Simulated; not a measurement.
# C_Si (+2) in a 54-atom cell of SiC (F-43m), part 2 of 2

How does the lattice of SiC (F-43m) respond to C_Si at charge +2, and which states lie at the filling edge? The model is a cell of 54 host atoms with 1 Si taken out and 1 C put in.

Plane-wave PAW DFT, r2SCAN; relaxation and single points of a defect supercell at fixed charge in a uniform background.

So far. Step 2 (Relaxing the atoms, r2SCAN): Among the atoms that came to bonding distance: C18–C35 1.70 Å (from 1.89); C30–C35 1.69 Å (from 1.89); C36–C35 1.66 Å (from 1.89).

## Step 3: Levels and charges at this geometry

Level of this step: plane-wave PAW DFT, r2SCAN; single point of a charged defect supercell on the structure relaxed with r2SCAN.

This run also reports how far each state near the gap is spread.

Input file qp2.point/input.yaml:

```yaml
crystal:
  checkpoint: "../qp2.relax.run"
  host: checkpoint
total_charge: 2
basis:
  ecutwfc: 500
  xc_grid: 2
hamiltonian:
  xc: r2scan
kpoints:
  mp_grid: { grid: [2, 2, 2], shift: [0.5, 0.5, 0.5] }
scf:
  occupations: { method: fixed }
  max_iter: 60
output:
  forces: true
  eigenvalues: true
  charged_corrections:
    epsilon: 7.01
    static_epsilon: 10.34
    defect_position: [0.333333, 0.666667, 0.666667]
  eigenstates: { localisation: true }
  populations: true
checkpoint:
  read: "../qp2.relax.run"
  write: "../qp2.point.run"
  compress: false
  write_wavefunctions: false
  write_every: 100000
```

Run with:

```bash
dft run input.yaml --threads 4 --pin off --max-ram 7536MiB --backend cpu --events-out ev --progress --plain --runs-dir out
```

Numbers of over 12 decimals in the logs are rounded to 6 here.

Output:

```text
[...]
crystal.checkpoint: the structure is that of <dir>, a `relax` run, at its step 10: its result, under r2scan at a charge of 2 e; 54 atoms read, 0 with a starting moment; crystal.structure_sha256 for this input is
[...]
Crystal: 54 atoms, lattice volume = 558.130 Å³
Basis set: ecut = 500 eV, 14163 PW (Γ), exchange–correlation on 144×144×144 points (8 copies of the dense FFT grid, shifted against one another)
Bands: 161, of which v1, the nominal top of the filled ones, is band 107 counted from 1 (106 counted from 0)
Symmetry: 1 space group operations
[...]
k-points: 4 of 8 (time reversal used)
[...]
SCF iter   1: F=—  HF=-23692.673446 eV  |F-HF|=—  |Δ(HF+E_count)|=         —  Δρ=2.99e-6  dr2=3.10e-8  dr2_τ=6.06e-10  ethr=4.59e-11  ⟨swp⟩=3.0  Hψ=1510  notcnv=0
[...]
SCF iter   2: F=-23692.673446 eV  HF=-23692.673446 eV  |F-HF|=6.33e-9  |Δ(HF+E_count)|=   1.12e-8  Δρ=1.79e-6  dr2=1.16e-8  dr2_τ=1.88e-10  ethr=1.45e-11  ⟨swp⟩=3.0  Hψ=1267  notcnv=0
SCF 1 converged in 2 iterations: F = -23692.673446 eV  dr2 = 1.16e-8
[...]
SCF converged after 2 iterations
Free energy (F): -23692.673446 eV
[...]
Internal energy: -23692.673446 eV  (E = F + TS)
E sigma→0 (E₀):  -23692.673446 eV
Fermi energy:    9.161767 eV
[...]
--- Forces (eV/Å), atoms counted from 1 ---
  atom   1  Si    -0.00118103     0.00124263    -0.00112722
  atom   2  C      0.00005452    -0.00059549    -0.00015749
  [... 14 atoms left out ...]
  atom  17  Si     0.00187130    -0.00043836    -0.00116251
  atom  18  C      0.00082649    -0.00022868    -0.00125749
  [... 10 atoms left out ...]
  atom  29  Si    -0.00033970    -0.00016805    -0.00034377
  atom  30  C     -0.00387305     0.00550193    -0.00380648
  [... 2 atoms left out ...]
  atom  33  Si    -0.00038229    -0.00165396    -0.00120527
  atom  34  C      0.00260983     0.00591648    -0.00217816
  atom  35  C     -0.00154980    -0.00830012     0.00197176
  atom  36  C      0.00251210     0.00436041     0.00219813
  [... 10 atoms left out ...]
  atom  47  Si     0.00110497    -0.00232134    -0.00014248
  [... 3 atoms left out ...]
  atom  51  Si    -0.00009848    -0.00087337     0.00307921
  [... 3 atoms left out ...]
  max |Σ_I F_I| component: 2.72e-3 eV/Å
--- Charged-cell corrections in eV (Makov–Payne, q = +2.000 e, ε = 7.010 of the electrons, 10.340 with the ions) ---
[...]
E_corr1          = +1.441202  (monopole, q²α_M/2εL)
  F Makov-Payne    = n/a  (the rows are of the electrons' constant alone; dft place-levels tells what screens the charge)
[...]
--- Band table (eV) ---
[...]
[... further k-points left out ...]
--- Löwdin populations: 54 sites ---
  site symbol       q [e]
     0     Si      2.8690
     1      C      4.9817
  [... 14 atoms left out ...]
    16     Si      2.9009
    17      C      4.6761
  [... 10 atoms left out ...]
    28     Si      2.9012
    29      C      4.6746
  [... 2 atoms left out ...]
    32     Si      2.8998
    33      C      4.6839
    34      C      3.8750
    35      C      4.6575
  [... 10 atoms left out ...]
    46     Si      2.8998
  [... 3 atoms left out ...]
    50     Si      2.8986
  [... 3 atoms left out ...]
  spilling = 0.009619 (of n_electrons = 214.000000)
```

Elapsed: 22 s, on 4 threads of Arm Neoverse V1, shared host; peak memory 2.3 GiB; 86 s of CPU time.

States next to the filling edge at the first k-point, on the run's own zero (eigenstates.tsv). The participation number counts the atoms that a state is spread over, of 54; bands count from 0.

```csv
spin,band,energy (eV),occupation,participation,largest share on,share
both,101,8.413,2.00,34.5,C40,0.08
both,102,8.436,2.00,37.2,C30,0.05
both,103,8.450,2.00,41.3,C30,0.04
both,104,8.621,2.00,39.4,C36,0.05
both,105,8.652,2.00,39.5,C36,0.05
both,106,9.162,2.00,40.2,C36,0.04
both,107,9.200,0.00,39.8,C36,0.04
both,108,12.090,0.00,49.1,C35,0.03
both,109,12.143,0.00,49.8,Si33,0.03
both,110,12.148,0.00,49.7,Si13,0.03
both,111,12.386,0.00,36.2,C35,0.08
```

Löwdin populations of the atoms near the centre, and their excess over far atoms of the same element, which can also hold differences between inequivalent host sites (the log counts sites from 0):

```csv
atom,distance from the centre (Å),electrons,excess
C35,0.02,3.875,-1.096
C36,1.68,4.658,-0.313
C30,1.69,4.675,-0.296
C18,1.69,4.676,-0.295
C34,1.70,4.684,-0.287
Si33,3.04,2.900,0.027
Si29,3.04,2.901,0.029
Si17,3.04,2.901,0.029
```

From the caveats of place-levels on the r2SCAN run of this state at a 2×2×2 shifted mesh, each cut to its opening words:

- charge +2: it parts from the run at its places by a charge that spreads by about 3 Å along one vector (1.3 Å or more is wide), by its potential at epsilon 7.01, taken for [...]
- charge +2: a band-filling correction moves a carrier to the host's band edge, which changes its energy by -0.690 eV
- charge +2: its alignment with the host at atomic sites is doubtful: the mean over the far sites moves by -0.1208 eV from their farther parts to their nearer, more than [...]
- charge +2: filled levels lie above empty ones at the fixed electron count

## Step 4: Summary of results

```yaml
charge: +2
total_moment: none, the run has no spin polarisation
energy_gained_in_the_first_finished_relaxation_of_this_state_as_set_up: 3.18 eV, from the randomly displaced start
largest_displacement_from_the_ideal_sites: 0.21 Å
neighbours_of_c35: C 1.66, C 1.69, C 1.70, C 1.72, Si 3.04, Si 3.04, Si 3.04, Si 3.04, Si 3.04, Si 3.05, Si 3.05, Si 3.05, Si 3.05, Si 3.05 Å
move_of_c35_off_its_site: 0.02 Å
states_at_the_filling_edge: highest filled above lowest empty
```

In words: At charge +2 the cell relaxes by 3.18 eV from its start (a figure that depends in part on that start) in its first finished relaxation; after the last one (r2SCAN) atoms stand up to 0.21 Å from the ideal sites. place-levels (r2SCAN) holds charge +2 at 0 μB (lowest) and 2 μB (0.14 eV over the lowest), and puts (+2/+1) at 0.00 eV (with band filling) (no change of the lowest state) above the valence top, with a gap of 1.71 eV. The energy fell by 3.178 eV from the randomly displaced start; against the sites as typed, C36 ends farthest off, by 0.21 Å, once the mean shift is taken out. Against a neutral run at the same places, place-levels reads the difference in charge as wide (2.97 Å where it is widest against the cell, wide from 1.31 Å); the carrier so read can be that of either run. Under r2SCAN at a 2×2×2 shifted mesh, the highest filled level lies above the lowest empty one, over k-points or spin channels, which fixed occupations don't describe. Under r2SCAN at a 2×2×2 shifted mesh, the place-levels run that reads this state adds a band-filling term of -0.69 eV, which it does where it finds carriers beyond a band edge of the host. Limits: r2SCAN makes the gap too small and tends to spread out bound carriers.

[Logs are printed without paths, hosts, clocks, repeated set-up lines and the standing remarks that a program may print on its own settings, such as how far it seeks lower states.]

[Hosts, paths, dates, database ids (printed as entryN), source tags and the programs' standing remarks are cut or masked in the printed files.]

[A defect's name tells the site on which it was built; relaxed atoms can leave that site.]

[For some hosts the program warned that the k-mesh of the response run may be too coarse for force constants and the static dielectric constant; such warnings are not shown here.]
